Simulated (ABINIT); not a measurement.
# Si3NiP4 (I-42m): G0W0 with ABINIT, start to end

How does a plane-wave GW calculation on Si3NiP4 (I-42m) run from the first input to the gap?

Main program and level: ABINIT 10.8.3; LDA and many-body steps on it, plane waves.

### 1. The starting structure

It takes space group I-42m (No. 121, tetragonal). Conventional cell: a = 5.160 Å, b = 5.160 Å, c = 10.350 Å, α = 90.00°, β = 90.00°, γ = 90.00°. Nearest to Si lie 4 P at 2.24 Å. Nearest to Si lie 4 P at 2.28 Å. Nearest to Ni lie 4 P at 2.16 Å. P has 1 Ni at 2.16 Å and 3 Si at 2.24 to 2.28 Å nearest. Farther neighbours are not listed.

The cell and positions come from the Crystallography Open Database and are kept as given unless a step says otherwise.

### 2. Ground state

This step: ABINIT 10.8.3; DFT, LDA, plane waves, norm-conserving pseudopotentials.

The ground-state density comes first.

Contents of run.abi:

```
acell 3*1.0 Angstrom
rprim 
  -2.579900000000 2.579900000000 5.175000000000
  2.579900000000 -2.579900000000 5.175000000000
  2.579900000000 2.579900000000 -5.175000000000
ntypat 3
znucl 14 28 15
natom 8
typat 1 1 1 2 3 3 3 3
xred 
  0.500000000000 0.500000000000 0.000000000000
  0.250000000000 0.750000000000 0.500000000000
  0.750000000000 0.250000000000 0.500000000000
  0.000000000000 0.000000000000 0.000000000000
  0.638600000000 0.124200000000 0.000000000000
  0.875800000000 0.875800000000 0.514400000000
  0.124200000000 0.638600000000 0.000000000000
  0.361400000000 0.361400000000 0.485600000000
pp_dirpath "pseudos"
pseudos "Si.upf, Ni.upf, P.upf"
ecut 45
ngkpt 4 4 4
nshiftk 1
shiftk 0 0 0
kptopt 1
chksymbreak 0
nband 33
occopt 1
tolvrs 1e-08
nstep 60
prtwf 0
optforces 0
optstress 0
indata_prefix "in"
outdata_prefix "out"
tmpdata_prefix "tmp"
```

Run with:

```
$ OMP_NUM_THREADS=1 mpirun -n 4 abinit run.abi > log
```

Numbers of over 12 decimals in the logs are rounded to 6 here.

Output:

```text
.Version 10.8.3 of ABINIT. v10.8.2 released Aug 2026.

 Symmetries : space group I-4 2 m (#121); Bravais tI (body-center tetrag.)
================================================================================
 Values of the parameters that define the memory need of the present run
     intxc =       0    ionmov =       0      iscf =       7    lmnmax =       6
     lnmax =       6     mgfft =      75  mpssoang =       3    mqgrid =    3001
     natom =       8  nloc_mem =       1    nspden =       1   nspinor =       1
    nsppol =       1      nsym =       8    n1xccc =    2501    ntypat =       3
    occopt =       1   xclevel =       1
-    mband =          33        mffmem =           1         mkmem =           4
       mpw =       13427          nfft =      421875          nkpt =          13
================================================================================
  Rough estimation (10% accuracy) of disk space for files :
================================================================================

--------------------------------------------------------------------------------
------------- Echo of variables that govern the present computation ------------
--------------------------------------------------------------------------------
 -outvars: echo values of preprocessed input variables --------
            acell      1.8897261259E+00  1.8897261259E+00  1.8897261259E+00 Bohr

      chksymbreak           0
             ecut      4.50000000E+01 Hartree
-          fftalg         312

              ixc       -1012
              kpt      0.00000000E+00  0.00000000E+00  0.00000000E+00
                       2.50000000E-01  0.00000000E+00  0.00000000E+00
                       5.00000000E-01  0.00000000E+00  0.00000000E+00
                       2.50000000E-01  2.50000000E-01  0.00000000E+00
                       5.00000000E-01  2.50000000E-01  0.00000000E+00
                      -2.50000000E-01  2.50000000E-01  0.00000000E+00
                       5.00000000E-01  5.00000000E-01  0.00000000E+00
                       2.50000000E-01  2.50000000E-01  2.50000000E-01
                      -2.50000000E-01  2.50000000E-01  2.50000000E-01
                       5.00000000E-01  5.00000000E-01  2.50000000E-01
                      -2.50000000E-01  5.00000000E-01  2.50000000E-01
[...]
kptrlatt        4    0    0      0    4    0      0    0    4
          kptrlen      3.90024355E+01
P           mkmem           4
            natom           8
            nband          33
            ngfft          75      75      75
             nkpt          13
            nstep          60
             nsym           8
           ntypat           3
              occ      2.000000  2.000000  2.000000  2.000000  2.000000  2.000000
                       2.000000  2.000000  2.000000  2.000000  2.000000  2.000000
                       2.000000  2.000000  2.000000  2.000000  2.000000  2.000000
                       2.000000  2.000000  2.000000  2.000000  2.000000  2.000000
                       2.000000  0.000000  0.000000  0.000000  0.000000  0.000000
[...]
optforces           0
        optstress           0
            prtwf           0
            rprim     -2.5799000000E+00  2.5799000000E+00  5.1750000000E+00
[...]
spgroup         121

           tolvrs      1.00000000E-08

             xred      5.0000000000E-01  5.0000000000E-01 -1.0795284546E-17
[...]
znucl       14.00000   28.00000   15.00000

================================================================================

 chkinp: Checking input parameters for consistency.

================================================================================
== DATASET  1 ==================================================================
-   mpi_nproc: 4, omp_nthreads: 1 (-1 if OMP is not activated)

--- !DatasetInfo
iteration_state: {dtset: 1, }
dimensions: {natom: 8, nkpt: 13, mband: 33, nsppol: 1, nspinor: 1, nspden: 1, mpw: 13427, }
cutoff_energies: {ecut:  45.0, pawecutdg:  -1.0, }
electrons: {nelect:   5.00000000E+01, charge:   0.00000000E+00, occopt:   1.00000000E+00, tsmear:   1.00000000E-02, }

 Real(R)+Recip(G) space primitive vectors, cartesian coordinates (Bohr,Bohr^-1):
 R(1)= -4.8753044  4.8753044  9.7793327  G(1)=  0.0000000  0.1025577  0.0511282
 R(2)=  4.8753044 -4.8753044  9.7793327  G(2)=  0.1025577  0.0000000  0.0511282
 R(3)=  4.8753044  4.8753044 -9.7793327  G(3)=  0.1025577  0.1025577  0.0000000
 Unit cell volume ucvol=  9.2976393E+02 bohr^3
 Angles (23,13,12)=  1.31910791E+02  1.31910791E+02  7.03699595E+01 degrees

 getcut: wavevector=  0.0000  0.0000  0.0000  ngfft=  75  75  75
         ecut(hartree)=     45.000   => boxcut(ratio)=   2.04828

--- Pseudopotential description ------------------------------------------------
- Si Generated using ONCVPSP code by D. R. Hamann
- 14.00000   4.00000  180309                  znucl, zion, pspdat
12 -1012 2 -1 1510                            pspcod,pspxc,lmax,lloc,mmax
     nproj     2     2     2
  pspatm : epsatm=    6.67003958
         --- l  ekb(1:nproj) -->
[...]
pspatm: atomic psp has been read  and splines computed

- Ni Generated using ONCVPSP code by D. R. Hamann
- 28.00000  18.00000  201201                  znucl, zion, pspdat
[...]
- P Generated using ONCVPSP code by D. R. Hamann
- 15.00000   5.00000  180309                  znucl, zion, pspdat
12 -1012 2 -1 1298                            pspcod,pspxc,lmax,lloc,mmax
     nproj     2     2     2
  pspatm : epsatm=    7.03163270
         --- l  ekb(1:nproj) -->
[...]
pspatm: atomic psp has been read  and splines computed

   3.39067299E+03                                ecore*ucvol(ha*bohr**3)
--------------------------------------------------------------------------------

_setup2: Arith. and geom. avg. npw (full set) are   13406.734   13406.727

================================================================================

--- !BeginCycle
iteration_state: {dtset: 1, }
solver: {iscf: 7, nstep: 60, nline: 4, wfoptalg: 0, }
tolerances: {tolvrs: 1.00E-08, }

     iter   Etot(hartree)      deltaE(h)  residm     vres2
 ETOT  1  -198.81027915188    -1.988E+02 1.267E-01 8.690E+04
 ETOT  2  -193.04080554241     5.769E+00 1.787E-01 2.546E+05
 ETOT  3  -203.82032409641    -1.078E+01 7.299E-02 7.262E+04
 ETOT  4  -205.95758979549    -2.137E+00 2.709E-02 3.825E+04
 ETOT  5  -207.81336690250    -1.856E+00 1.935E-02 7.841E+03
 ETOT  6  -207.72102964459     9.234E-02 1.247E-02 8.905E+03
 ETOT  7  -198.21205718973     9.509E+00 2.429E-02 1.368E+05
 ETOT  8  -206.52749511460    -8.315E+00 4.343E-03 2.208E+04
 ETOT  9  -208.30763647874    -1.780E+00 5.612E-03 7.978E+02
 ETOT 10  -208.34048274412    -3.285E-02 1.954E-03 3.494E+02
[...]
ETOT 20  -208.36118819054     1.899E-09 1.386E-05 1.459E-04
 ETOT 21  -208.36118819667    -6.130E-09 1.725E-05 2.312E-05
 ETOT 22  -208.36118819784    -1.165E-09 8.701E-06 9.819E-08
 ETOT 23  -208.36118819784    -2.302E-12 9.242E-06 3.788E-08
 ETOT 24  -208.36118819785    -7.873E-12 7.743E-06 9.210E-09

 At SCF step   24       vres2   =  9.21E-09 < tolvrs=  1.00E-08 =>converged.

--- !ResultsGS
iteration_state: {dtset: 1, }
comment   : Summary of ground state results
lattice_vectors:
- [ -4.8753044,   4.8753044,   9.7793327, ]
- [  4.8753044,  -4.8753044,   9.7793327, ]
- [  4.8753044,   4.8753044,  -9.7793327, ]
lattice_lengths: [  11.96547,   11.96547,   11.96547, ]
lattice_angles: [131.911, 131.911,  70.370, ] # degrees, (23, 13, 12)
lattice_volume:   9.2976393E+02
convergence: {deltae: -7.873E-12, res2:  9.210E-09, residm:  7.743E-06, diffor:  0.000E+00, }
etotal    :  -2.08361188E+02
entropy   :   0.00000000E+00
fermie    :   2.44153470E-01
cartesian_stress_tensor: null
pressure_GPa: null
xred      :
- [  5.0000E-01,   5.0000E-01,  -1.0795E-17, Si]
- [  2.5000E-01,   7.5000E-01,   5.0000E-01, Si]
- [  7.5000E-01,   2.5000E-01,   5.0000E-01, Si]
- [  0.0000E+00,   0.0000E+00,   0.0000E+00, Ni]
- [  6.3860E-01,   1.2420E-01,   1.1703E-17,  P]
- [  8.7580E-01,   8.7580E-01,   5.1440E-01,  P]
- [  1.2420E-01,   6.3860E-01,  -2.8172E-17,  P]
- [  3.6140E-01,   3.6140E-01,   4.8560E-01,  P]
cartesian_forces: null
force_length_stats: {min: null, max: null, mean: null, }

 Integrated electronic density in atomic spheres:
 ------------------------------------------------
 Atom  Sphere_radius  Integrated_density
[...]
================================================================================

 ----iterations are completed or convergence reached----

 Mean square residual over all n,k,spin=   28.640E-09; max=  77.431E-07
 reduced coordinates (array xred) for    8 atoms
[...]
0.000000000000      0.000000000000      0.000000000000
       0.638600000000      0.124200000000      0.000000000000
       0.875800000000      0.875800000000      0.514400000000
       0.124200000000      0.638600000000     -0.000000000000
       0.361400000000      0.361400000000      0.485600000000
 rms dE/dt=  0.0000E+00; max dE/dt=  0.0000E+00; dE/dt below (all hartree)
    1       0.000000000000      0.000000000000      0.000000000000
    2       0.000000000000      0.000000000000      0.000000000000
    3       0.000000000000      0.000000000000      0.000000000000
    4       0.000000000000      0.000000000000      0.000000000000
    5       0.000000000000      0.000000000000      0.000000000000
    6       0.000000000000      0.000000000000      0.000000000000
    7       0.000000000000      0.000000000000      0.000000000000
    8       0.000000000000      0.000000000000      0.000000000000

 cartesian coordinates (angstrom) at end:
    1     -0.000000    -0.000000     5.175000
    2      2.579900     0.000000     2.587500
    3      0.000000     2.579900     2.587500
    4      0.000000     0.000000     0.000000
    5     -1.327101     1.327101     3.947490
    6      1.327101     1.327101     6.402510
    7      1.327101    -1.327101     3.947490
    8      1.252799     1.252799     1.227510
 length scales=  1.889726125908  1.889726125908  1.889726125908 bohr
              =  1.000000000000  1.000000000000  1.000000000000 angstroms
 prteigrs : about to open file out_EIG
 Fermi (or HOMO) energy (hartree) =   0.24415   Average Vxc (hartree)=  -0.38006
 Eigenvalues (hartree) for nkpt=  13  k points:
 kpt#   1, nband= 33, wtk=  0.01563, kpt=  0.0000  0.0000  0.0000 (reduced coord)
  -3.51834   -2.07921   -2.07921   -2.07812   -0.28785   -0.16565   -0.16228   -0.16228
  -0.09828   -0.08763    0.01720    0.02090    0.04571    0.04571    0.05820    0.09282
   0.09282    0.12306    0.13168    0.13168    0.16144    0.18380    0.22904    0.24415
   0.24415    0.26259    0.26951    0.32327    0.32327    0.32693    0.33238    0.37028
   0.37028
 prteigrs : prtvol=0 or 1, do not print more k-points.

--- !EnergyTerms
iteration_state     : {dtset: 1, }
comment             : Components of total free energy in Hartree
kinetic             :  9.38723730821944E+01
hartree             :  9.19702848013934E+01
xc                  : -3.42018621118911E+01
Ewald energy        : -1.04028324013763E+02
psp_core            :  3.64681064599987E+00
local_psp           : -2.39042451911156E+02
non_local_psp       : -2.05780186906255E+01
total_energy        : -2.08361188197848E+02
total_energy_eV     : -5.66979677072317E+03
band_energy         : -1.78919718778512E+01

== END DATASET(S) ==============================================================
================================================================================

 -outvars: echo values of variables after computation  --------
           etotal     -2.0836118820E+02
            nband          33
             nkpt          13
          spgroup         121
 [... the other variables as echoed above ...]

 Calculation completed.
```

The job ended after 3.5 min (4 MPI ranks of Arm Neoverse V2, shared host; peak memory 0.76 GiB; 14 min of CPU time).

This step gave:

* total energy: -5669.7968 eV
* gap: 0.3001 eV
* k of the valence top: 0, 0, 0
* k of the conduction bottom: 0.5, 0.5, 0.5
* least direct gap: 0.5018 eV

The gap is indirect, with the least direct gap 0.20 eV higher.

(Continued in part 2 of 3.)

[Paths, hosts, dates, memory and timing lines, banners, echoed tables and standing remarks are left out of the program output.]

[Logs are printed without paths, hosts, clocks, repeated set-up lines and the standing remarks that a program may print on its own settings, such as how far it seeks lower states.]

[Runs of the session that timed out or met a known fault of the program may be left out.]

[Hosts, paths, dates, database ids (printed as entryN), source tags and the programs' standing remarks are cut or masked in the printed files.]

[G0W0 gaps are taken among the corrected bands and points alone; a level outside them can change the order at an edge.]

[Where the unnamed code stands beside ABINIT at settings called matched, ABINIT's density can come from a denser mesh and the files from another edition; pairs whose starting gaps differed by over 0.03 eV were left out, so agreement reads better than it is.]
